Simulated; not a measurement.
# A ladder of settings on CmSe2 (P4/nmm) (54 atoms), part 2 of 5

One fixed geometry of CmSe2 (P4/nmm) (54 atoms) is solved on a ladder of settings. A setting counts as converged where the r.m.s. difference of forces stays under 1 % of the r.m.s. force.

Kohn-Sham DFT, PBE, PAW (set soft_2), plane waves.

The cell: 18 Cm and 36 Se. No spin–orbit coupling is included.

So far. Step 3 (Γ point alone): Forces differ from the reference by 67 meV/Å r.m.s., 27 % of their size, far over a tolerance of 1 %; the energy by +2.3 meV/atom and the pressure by -0.047 GPa. The setting is coarser than the default on purpose.

In doubt: an open 5f shell, unless half filled, can sit in one of many states, so energies may not be the lowest and differences between runs may mislead.

### 4. Support functions high

With localised support functions most steps grow linearly with size, though the diagonalisation grows faster unless the density matrix is cut; this run measures error and cost at this size. The level high gives here a grid of 90×90×60 points and a radius of 5.12 Å.

This step: Kohn-Sham DFT, PBE, PAW (set soft_2), localised support functions (high).

input.yaml

```yaml
crystal:
  lattice:
    - [12.288, 0.0, 0.0]
    - [0.0, 12.288, 0.0]
    - [0.0, 0.0, 8.369]
  atoms:
    [... the 54 atom lines of step 2 ...]
magnetization:
  spin_polarized: true
kpoints:
  mp_grid: { grid: [1, 1, 2] }
hamiltonian:
  xc: pbe
scf:
  occupations: { method: fermi_dirac, width: 0.05 }
  eigensolver: { kind: { support_functions: { accuracy: high } } }
  max_iter: 150
  lower_state_search: "off"
output:
  forces: true
  stress: true
```

Launch:

```bash
> dft run input.yaml --threads 6 --pin off --max-ram 102400MiB --backend cuda --events-out ev --progress --plain --runs-dir out
```

Numbers of over 12 decimals in the logs are rounded to 6 here.

Log:

```text
Warning: scf.eigensolver.kind.support_functions: disabling space-group detection — the functions' gradient is summed over unrotated k-points, so no spatial operation reduces the k-mesh or symmetrises the density; time reversal is kept, so that k and −k are solved as one point where they differ and the mesh holds both, and exact exchange and, on two spinor components, a DFT+U term hold to it where the run has them: [...]
settings of this run that can trade accuracy for cost: scf.eigensolver.kind.support_functions [...]
no check for spin states of lower energy is made in this run (scf.lower_state_search: off)
[...]
GPU FFT provider: cuFFT
GPU libraries: cuBLAS 13.8.2, cuFFT 12.4.0, cuSOLVER 12.3.4
Crystal: 54 atoms, lattice volume = 1263.677 Å³
Basis set: ecut = 420 eV, 24659 PW (Γ), exchange–correlation on 216×216×144 points (8 copies of the dense FFT grid, shifted against one another)
Bands: 616, of which v1, the nominal top of the filled ones, is band 450 counted from 1 (449 counted from 0)
Symmetry: 1 space group operations
k-points: 2
[...]
Starting moments: Σ|m| = 126 μB on 18 of 54 sites
Other spin states: not tried
[...]
GPU buffer pool allocated for 839808 grid points (all kernels)
Eigensolver: Support functions (high, 90×90×60 points, laid for a spacing of at most 0.154236 Å, radius 5.123608 Å, 1 species' potentials softened for the grid, 2 wholly corrected for its errors in the mean over positions, 2 with the egg-box correction, energy correction by stochastic trace)
[...]
SCF iter   1: F=—  HF=-488764.579008 eV  |F-HF|=—  |Δ(HF+E_count)|=         —  Δρ=4.52e-1 (↑4.52e-1 ↓1.44e-1)  dr2=7.10e3  dr2_m=3.31e2  M=-17.884 μB ∫|m|=18.052 μB  β_m=0.30  ethr=1.00e-1
[...]
SCF iter   7: F=—  HF=-488455.567014 eV  |F-HF|=—  |Δ(HF+E_count)|=    1.47e1  Δρ=5.07e-3 (↑3.80e-3 ↓5.07e-3)  dr2=3.57e0  dr2_m=6.39e-2  M=-122.695 μB ∫|m|=127.103 μB  β_m=1.20  ethr=6.64e-4  κ⁻¹=1.4e-1(r=2)
[...]
SCF iter  33: F=—  HF=-488462.605299 eV  |F-HF|=—  |Δ(HF+E_count)|=   5.21e-5  Δρ=7.59e-8 (↑7.40e-8 ↓7.59e-8)  dr2=3.25e-10  dr2_m=9.45e-12  M=-121.012 μB ∫|m|=128.006 μB  β_m=1.20  ethr=1.00e-12  κ⁻¹=2.8e-4(r=8)
SCF iter  34: F=-488462.605299 eV  HF=-488462.605299 eV  |F-HF|=3.90e-9  |Δ(HF+E_count)|=   7.80e-9  Δρ=5.96e-8 (↑4.79e-8 ↓5.96e-8)  dr2=1.63e-10  dr2_m=6.80e-12  M=-121.012 μB ∫|m|=128.006 μB  ethr=1.00e-12
SCF 1 converged in 34 iterations: F = -488462.607721 eV  dr2 = 1.63e-10
[...]
this state was not tested for a lower state beside it, because the mixer in use, unlike msr1, does not test its closes by its own steps (another_mixer; see scf.mixing.algorithm and scf.lower_state_search)
SCF converged after 34 iterations
Magnetization: -121.0124 μB (389.4938 up, 510.5062 down)
Absolute magnetization: 127.8416 μB (∫|ρ↑−ρ↓|, with the PAW one-centre terms)
[...]
Per-site moments (μB) at R_I (Å): [(-6.629178, 1.200293), (-6.636841, 1.217675), (0.132880, 1.179556), (0.131254, 1.179556), (0.024411, 1.206531), [...]
Free energy (F): -488462.607721 eV
[...]
Internal energy: -488462.483270 eV  (E = F + TS)
E sigma→0 (E₀):  -488462.545495 eV
Entropy (-TS):   -0.124451 eV (-2.305 meV/atom)
Fermi energy:    12.903707 eV
[...]
Σ components = -488462.607721   (vs F -488462.607721, Δ=0.00e0)
--- Forces (eV/Å), atoms counted from 1 ---
  atom   1  Cm     0.35026960     0.04901757    -0.29173879
  atom   2  Cm    -0.17022004    -0.32280389     0.01141854
  atom   3  Se    -0.23054421     0.05009495     0.09696823
  atom   4  Se     0.07302218     0.19239273     0.27041601
[...]
atom  54  Se     0.17267325    -0.11428532    -0.47817340
  max |Σ_I F_I| component: 1.48e-4 eV/Å
--- Stress (GPa, compression-positive) ---
        1.959817       0.002588       0.076414
        0.002588       2.053941      -0.017520
        0.076414      -0.017520       2.249995
  P = ⅓ Tr σ = 2.0879 GPa (20.879 kbar)
--- Band table (eV) ---
[...]
guard bands above this table: 98 of the run's 616 bands (output.publish_guard_bands: true publishes all)
```

Elapsed: 36 s, on 1 × NVIDIA H100 80GB HBM3 with 6 threads of AMD EPYC 7R13 (Zen 3), shared host; peak memory 1.5 GiB; 47 s of CPU time.

That memory is the host's; the program planned up to 13.3 GiB on the GPU.

The program notes that the band table was not solved further than the SCF left it, the stability of the SCF solution was not settled and it switched symmetry off.

Keys that differ from the reference: support_functions.accuracy = "high" and scf.max_iter = 150.

Forces differ from the reference by 0.27 meV/Å r.m.s., 0.11 % of their size, well within a tolerance of 1 %; the energy by -2.5 meV/atom. It took 36 s and 34 cycles; the reference's time can't be set against it, since the two runs asked for unlike analyses.

### 5. Cutoff 350 eV

A lower cutoff means fewer plane waves; the question is what that does to the forces. It goes from 420 to 350 eV.

This step: Kohn-Sham DFT, PBE, PAW (set soft_2), plane waves.

input.yaml, the sections that differ from step 4:

```yaml
scf:
  occupations: { method: fermi_dirac, width: 0.05 }
  lower_state_search: "off"
output:
  forces: true
  stress: true
  populations: true
  dos:
    method: { smearing: { sigma: 0.15 } }
    de: 0.1
    projected: { site_lists: { Cm: [Cm], Se: [Se] } }
  eigenvalues: true
basis:
  ecutwfc: "350 eV"
# crystal, magnetization, kpoints, hamiltonian: as in step 4
```

Log:

```text
Warning: basis.ecutwfc = 350 eV is below the records' recommended 420 eV, and the density's cutoff is lower with it unless basis.ecutrho_ratio is high enough to keep the records' density cutoff: compare with a run at a higher cutoff
[...]
GPU FFT provider: cuFFT
GPU libraries: cuBLAS 13.8.2, cuFFT 12.4.0, cuSOLVER 12.3.4
Crystal: 54 atoms, lattice volume = 1263.677 Å³
Basis set: ecut = 350 eV, 18829 PW (Γ), exchange–correlation on 150×150×108 points (8 copies of the dense FFT grid, shifted against one another)
Bands: 616, of which v1, the nominal top of the filled ones, is band 450 counted from 1 (449 counted from 0)
Symmetry: 1 space group operations
[...]
k-points: 2
[...]
Starting moments: Σ|m| = 126 μB on 18 of 54 sites
[...]
GPU buffer pool allocated for 303750 grid points (all kernels)
[...]
SCF iter   1: F=—  HF=-488771.350944 eV  |F-HF|=—  |Δ(HF+E_count)|=         —  Δρ=4.52e-1 (↑4.52e-1 ↓1.48e-1)  dr2=7.18e3  dr2_m=3.24e2  M=-17.813 μB ∫|m|=17.958 μB  β_m=0.03  ethr=3.10e-3  ⟨swp⟩=5.0  Hψ=7232  notcnv=0  defer=29
[...]
SCF iter   2: F=—  HF=-488671.212308 eV  |F-HF|=—  |Δ(HF+E_count)|=    1.00e2  Δρ=3.88e-1 (↑3.88e-1 ↓1.38e-1)  dr2=5.79e3  dr2_m=2.22e2  M=-28.566 μB ∫|m|=28.705 μB  β_m=0.03  ethr=3.10e-3  ⟨swp⟩=2.0  Hψ=3617  notcnv=0  defer=412
[...]
SCF iter  14: F=—  HF=-488457.506877 eV  |F-HF|=—  |Δ(HF+E_count)|=    3.46e0  Δρ=4.02e-3 (↑3.10e-3 ↓4.02e-3)  dr2=1.30e0  dr2_m=2.41e-2  M=-121.701 μB ∫|m|=127.352 μB  β_m=0.30  ethr=3.66e-4  ⟨swp⟩=4.2  Hψ=3724  notcnv=0  defer=378
[...]
SCF iter  16: F=—  HF=-488462.145628 eV  |F-HF|=—  |Δ(HF+E_count)|=    2.30e0  Δρ=1.47e-3 (↑1.47e-3 ↓1.19e-3)  dr2=3.28e-1  dr2_m=1.17e-3  M=-121.477 μB ∫|m|=127.610 μB  β_m=0.62  ethr=1.06e-4  ⟨swp⟩=2.8  Hψ=4138  notcnv=0  defer=376
[...]
SCF iter  26: F=—  HF=-488462.105366 eV  |F-HF|=—  |Δ(HF+E_count)|=   3.86e-8  Δρ=8.04e-7 (↑8.04e-7 ↓6.36e-7)  dr2=1.04e-7  dr2_m=5.43e-10  M=-121.009 μB ∫|m|=127.986 μB  β_m=0.87  ethr=3.08e-11  ⟨swp⟩=2.0  Hψ=3850  notcnv=0  defer=372
SCF iter  27: F=-488462.105366 eV  HF=-488462.105366 eV  |F-HF|=1.79e-8  |Δ(HF+E_count)|=   9.55e-9  Δρ=3.57e-7 (↑3.57e-7 ↓2.58e-7)  dr2=2.31e-8  dr2_m=1.21e-10  M=-121.009 μB ∫|m|=127.986 μB  ethr=1.11e-11  ⟨swp⟩=9.8  Hψ=10893  notcnv=0
SCF 1 converged in 27 iterations: F = -488462.105366 eV  dr2 = 2.31e-8
[...]
SCF converged after 27 iterations
Magnetization: -121.0090 μB (389.4955 up, 510.5045 down)
Absolute magnetization: 127.8222 μB (∫|ρ↑−ρ↓|, with the PAW one-centre terms)
[...]
Per-site moments (μB) at R_I (Å): [(-6.629146, 1.200293), (-6.636714, 1.217675), (0.132735, 1.179556), (0.131072, 1.179556), (0.024149, 1.206531), [...]
Free energy (F): -488462.105366 eV
[...]
Internal energy: -488461.981166 eV  (E = F + TS)
E sigma→0 (E₀):  -488462.043266 eV
Entropy (-TS):   -0.124200 eV (-2.300 meV/atom)
Fermi energy:    12.902526 eV
[...]
Σ components = -488462.105366   (vs F -488462.105366, Δ=0.00e0)
--- Forces (eV/Å), atoms counted from 1 ---
  atom   1  Cm     0.35157241     0.04898831    -0.29356258
  atom   2  Cm    -0.17120982    -0.32396836     0.01133863
  atom   3  Se    -0.23049602     0.05054679     0.09696826
  atom   4  Se     0.07299875     0.19246710     0.27131335
[...]
atom  54  Se     0.17366295    -0.11510003    -0.47918826
  max |Σ_I F_I| component: 1.17e-5 eV/Å
--- Stress (GPa, compression-positive) ---
        1.974786       0.002536       0.077108
        0.002536       2.070008      -0.018205
        0.077108      -0.018205       2.269431
  P = ⅓ Tr σ = 2.1047 GPa (21.047 kbar)
--- Band table (eV) ---
[...]
--- Löwdin populations: 54 sites ---
  site symbol       q [e]    m [muB]
     0     Cm     17.7655    -6.9392
     1     Cm     17.7682    -6.9293
     2     Se     15.9656     0.1694
[...]
53     Se     16.1854     0.0468
  spilling = 0.001580 (of n_electrons = 900.000000)
```

The job ended after 9.2 s (1 × NVIDIA H100 80GB HBM3 with 6 threads; peak memory 1.5 GiB).

That memory is the host's; the program planned up to 15.7 GiB on the GPU.

The program notes that the cutoff lies under the one recommended for these potentials.

Forces differ from the reference by 0.88 meV/Å r.m.s., 0.36 % of their size, within a tolerance of 1 %; the energy by +6.8 meV/atom.

### 6. Functional r2SCAN (500 eV)

The meta-GGA r2SCAN uses the kinetic energy density as well as the density and its gradient. Besides, the cutoff goes from 420 to 500 eV.

This step: Kohn-Sham DFT, r2SCAN, PAW (set soft_2), plane waves.

input.yaml, as its differences from that of step 5:

```diff
@@ -12,3 +12,3 @@
 hamiltonian:
-  xc: pbe
+  xc: r2scan
 scf:
@@ -25,3 +25 @@
   eigenvalues: true
-basis:
-  ecutwfc: "350 eV"
```

Log:

```text
[...]
GPU FFT provider: cuFFT
GPU libraries: cuBLAS 13.8.2, cuFFT 12.4.0, cuSOLVER 12.3.4
Crystal: 54 atoms, lattice volume = 1263.677 Å³
Basis set: ecut = 500 eV, 32019 PW (Γ), exchange–correlation on 360×360×256 points (64 copies of the dense FFT grid, shifted against one another)
Bands: 616, of which v1, the nominal top of the filled ones, is band 450 counted from 1 (449 counted from 0)
Symmetry: 1 space group operations
[...]
k-points: 2
[...]
Starting moments: Σ|m| = 126 μB on 18 of 54 sites
[...]
GPU buffer pool allocated for 518400 grid points (all kernels)
[...]
SCF iter   1: F=-483913.761768 eV  HF=-489068.328084 eV  |F-HF|=5.15e3  |Δ(HF+E_count)|=         —  Δρ=3.86e-1 (↑3.86e-1 ↓1.43e-1)  dr2=5.76e3  dr2_τ=1.35e1  dr2_m=2.12e2  M=-34.095 μB ∫|m|=34.264 μB  β_m=0.30  ethr=3.10e-3  ⟨swp⟩=5.0  Hψ=7606  notcnv=0  defer=78
[...]
SCF iter   6: F=-488886.351761 eV  HF=-488889.645576 eV  |F-HF|=3.29e0  |Δ(HF+E_count)|=    5.04e1  Δρ=7.08e-3 (↑7.08e-3 ↓5.41e-3)  dr2=8.92e0  dr2_τ=1.28e-2  dr2_m=4.49e-2  M=-124.934 μB ∫|m|=128.817 μB  β_m=1.20  ethr=2.60e-3  ⟨swp⟩=4.2  Hψ=4733  notcnv=0  defer=376  κ⁻¹=1.3e-1(r=2)
[...]
SCF iter  25: F=-488892.624211 eV  HF=-488892.624211 eV  |F-HF|=2.50e-7  |Δ(HF+E_count)|=   5.06e-7  Δρ=1.07e-6 (↑1.07e-6 ↓9.57e-7)  dr2=8.65e-8  dr2_τ=5.75e-10  dr2_m=1.55e-9  M=-122.559 μB ∫|m|=129.913 μB  β_m=1.20  ethr=1.11e-11  ⟨swp⟩=9.8  Hψ=11713  notcnv=0  κ⁻¹=6.9e-4(r=8)
SCF iter  26: F=-488892.624211 eV  HF=-488892.624211 eV  |F-HF|=3.03e-9  |Δ(HF+E_count)|=   3.37e-7  Δρ=6.14e-7 (↑5.58e-7 ↓6.14e-7)  dr2=1.98e-8  dr2_τ=1.80e-10  dr2_m=1.03e-9  M=-122.559 μB ∫|m|=129.913 μB  ethr=9.61e-12  ⟨swp⟩=3.0  Hψ=6050  notcnv=0
SCF 1 converged in 26 iterations: F = -488892.624211 eV  dr2 = 1.98e-8
[...]
SCF converged after 26 iterations
Magnetization: -122.5591 μB (388.7204 up, 511.2796 down)
Absolute magnetization: 129.7347 μB (∫|ρ↑−ρ↓|, with the PAW one-centre terms)
[...]
Per-site moments (μB) at R_I (Å): [(-6.744234, 1.200293), (-6.755270, 1.217675), (0.105707, 1.179556), (0.123513, 1.179556), (0.037303, 1.206531), [...]
Free energy (F): -488892.624211 eV
[...]
Internal energy: -488892.474451 eV  (E = F + TS)
E sigma→0 (E₀):  -488892.549331 eV
Entropy (-TS):   -0.149760 eV (-2.773 meV/atom)
Fermi energy:    12.802462 eV
[...]
Σ components = -488892.624211   (vs F -488892.624211, Δ=0.00e0)
--- Forces (eV/Å), atoms counted from 1 ---
  atom   1  Cm     0.37547658     0.06811182    -0.17601357
  atom   2  Cm    -0.18555676    -0.35786609    -0.11887032
  atom   3  Se    -0.31568419    -0.00657505     0.13023420
  atom   4  Se     0.10627540     0.22168252     0.30616817
[...]
atom  54  Se     0.19200082    -0.13815004    -0.51688242
  max |Σ_I F_I| component: 1.77e-5 eV/Å
--- Stress (GPa, compression-positive) ---
        1.883721       0.012895       0.084172
        0.012895       1.990636      -0.019011
        0.084172      -0.019011       2.841178
  P = ⅓ Tr σ = 2.2385 GPa (22.385 kbar)
--- Band table (eV) ---
[...]
--- Löwdin populations: 54 sites ---
  site symbol       q [e]    m [muB]
     0     Cm     17.6323    -7.0290
     1     Cm     17.6345    -7.0237
     2     Se     16.0025     0.1328
[...]
53     Se     16.2728     0.0633
  spilling = 0.001582 (of n_electrons = 900.000000)
```

Elapsed: 16 s, on 1 × NVIDIA H100 80GB HBM3 with 6 threads; peak memory 1.9 GiB; 25 s of CPU time.

That memory is the host's; the program planned up to 19.4 GiB on the GPU.

Forces differ from the reference by 66 meV/Å r.m.s., 27 % of their size; the pressure by +0.15 GPa. It took 16 s and 26 cycles; the reference's time can't be set against it, since the two runs asked for unlike analyses.

### 7. Functional BLYP

BLYP pairs Becke exchange with LYP correlation, a common choice for molecules and liquids; it tends to underbind solids.

This step: Kohn-Sham DFT, BLYP, PAW (set soft_2), plane waves.

input.yaml, as its differences from that of step 6:

```diff
@@ -12,3 +12,3 @@
 hamiltonian:
-  xc: r2scan
+  xc: blyp
 scf:
@@ -21,3 +21,3 @@
   dos:
-    method: { smearing: { sigma: 0.15 } }
+    method: { smearing: { sigma: 0.1 } }
     de: 0.1
```

Log:

```text
[...]
GPU FFT provider: cuFFT
GPU libraries: cuBLAS 13.8.2, cuFFT 12.4.0, cuSOLVER 12.3.4
Crystal: 54 atoms, lattice volume = 1263.677 Å³
Basis set: ecut = 420 eV, 24659 PW (Γ), exchange–correlation on 180×180×120 points (8 copies of the dense FFT grid, shifted against one another)
Bands: 616, of which v1, the nominal top of the filled ones, is band 450 counted from 1 (449 counted from 0)
Symmetry: 1 space group operations
[...]
k-points: 2
[...]
Starting moments: Σ|m| = 126 μB on 18 of 54 sites
[...]
GPU buffer pool allocated for 486000 grid points (all kernels)
[...]
SCF iter   1: F=—  HF=-489790.128091 eV  |F-HF|=—  |Δ(HF+E_count)|=         —  Δρ=4.51e-1 (↑4.51e-1 ↓1.47e-1)  dr2=7.15e3  dr2_m=3.24e2  M=-15.356 μB ∫|m|=15.552 μB  β_m=0.03  ethr=3.10e-3  ⟨swp⟩=5.0  Hψ=7440  notcnv=0  defer=45
[...]
SCF iter   2: F=—  HF=-489689.263724 eV  |F-HF|=—  |Δ(HF+E_count)|=    1.01e2  Δρ=3.92e-1 (↑3.92e-1 ↓1.38e-1)  dr2=5.88e3  dr2_m=2.32e2  M=-23.845 μB ∫|m|=23.989 μB  β_m=0.03  ethr=3.10e-3  ⟨swp⟩=2.0  Hψ=3645  notcnv=0  defer=412
[...]
SCF iter  14: F=—  HF=-489474.739320 eV  |F-HF|=—  |Δ(HF+E_count)|=    2.93e0  Δρ=3.74e-3 (↑3.40e-3 ↓3.74e-3)  dr2=1.29e0  dr2_m=1.85e-2  M=-121.354 μB ∫|m|=126.120 μB  β_m=0.30  ethr=4.98e-4  ⟨swp⟩=5.5  Hψ=5289  notcnv=0  defer=377
[...]
SCF iter  16: F=—  HF=-489479.280369 eV  |F-HF|=—  |Δ(HF+E_count)|=    2.32e0  Δρ=2.14e-3 (↑2.14e-3 ↓1.59e-3)  dr2=4.65e-1  dr2_m=2.22e-3  M=-121.208 μB ∫|m|=126.287 μB  β_m=0.57  ethr=1.00e-4  ⟨swp⟩=3.2  Hψ=4311  notcnv=0  defer=376
[...]
SCF iter  26: F=—  HF=-489479.221817 eV  |F-HF|=—  |Δ(HF+E_count)|=   9.83e-8  Δρ=9.66e-7 (↑9.66e-7 ↓7.53e-7)  dr2=1.54e-7  dr2_m=1.87e-9  M=-120.843 μB ∫|m|=126.676 μB  β_m=0.88  ethr=7.53e-11  ⟨swp⟩=2.0  Hψ=3582  notcnv=0  defer=375
SCF iter  27: F=-489479.221817 eV  HF=-489479.221817 eV  |F-HF|=4.16e-8  |Δ(HF+E_count)|=   9.55e-9  Δρ=5.23e-7 (↑5.23e-7 ↓4.36e-7)  dr2=5.04e-8  dr2_m=1.36e-10  M=-120.843 μB ∫|m|=126.675 μB  ethr=1.11e-11  ⟨swp⟩=9.8  Hψ=11122  notcnv=0
SCF 1 converged in 27 iterations: F = -489479.221817 eV  dr2 = 5.04e-8
[...]
SCF converged after 27 iterations
Magnetization: -120.8428 μB (389.5786 up, 510.4214 down)
Absolute magnetization: 126.5462 μB (∫|ρ↑−ρ↓|, with the PAW one-centre terms)
[...]
Per-site moments (μB) at R_I (Å): [(-6.604871, 1.200293), (-6.611467, 1.217675), (0.124060, 1.179556), (0.120649, 1.179556), (0.00443162, 1.206531), [...]
Free energy (F): -489479.221817 eV
[...]
Internal energy: -489479.110210 eV  (E = F + TS)
E sigma→0 (E₀):  -489479.166013 eV
Entropy (-TS):   -0.111607 eV (-2.067 meV/atom)
Fermi energy:    13.313276 eV
[...]
Σ components = -489479.221817   (vs F -489479.221817, Δ=0.00e0)
--- Forces (eV/Å), atoms counted from 1 ---
  atom   1  Cm     0.37248468     0.05107204    -0.24994414
  atom   2  Cm    -0.19143363    -0.34350178    -0.06264719
  atom   3  Se    -0.21830628     0.06754723     0.09656536
  atom   4  Se     0.06718826     0.20834237     0.30338954
[...]
atom  54  Se     0.20202726    -0.13503923    -0.47582732
  max |Σ_I F_I| component: 1.68e-6 eV/Å
--- Stress (GPa, compression-positive) ---
        7.404292       0.001592       0.090287
        0.001592       7.495773      -0.029498
        0.090287      -0.029498       7.369961
  P = ⅓ Tr σ = 7.4233 GPa (74.233 kbar)
--- Band table (eV) ---
[...]
--- Löwdin populations: 54 sites ---
  site symbol       q [e]    m [muB]
     0     Cm     17.7251    -6.8952
     1     Cm     17.7280    -6.8848
     2     Se     15.9878     0.1585
[...]
53     Se     16.2118     0.0229
  spilling = 0.001402 (of n_electrons = 900.000000)
```

Run time: 10 s. Hardware: 1 × NVIDIA H100 80GB HBM3 with 6 threads; peak memory 1.7 GiB; 19 s of CPU time.

That memory is the host's; the program planned up to 18 GiB on the GPU.

Forces differ from the reference by 34 meV/Å r.m.s., 14 % of their size; the pressure by +5.3 GPa.

[end of part 2 of 5]

[Logs are printed without paths, hosts, clocks, repeated set-up lines and the standing remarks that a program may print on its own settings, such as how far it seeks lower states.]

[Hosts, paths, dates, database ids (printed as entryN), source tags and the programs' standing remarks are cut or masked in the printed files.]
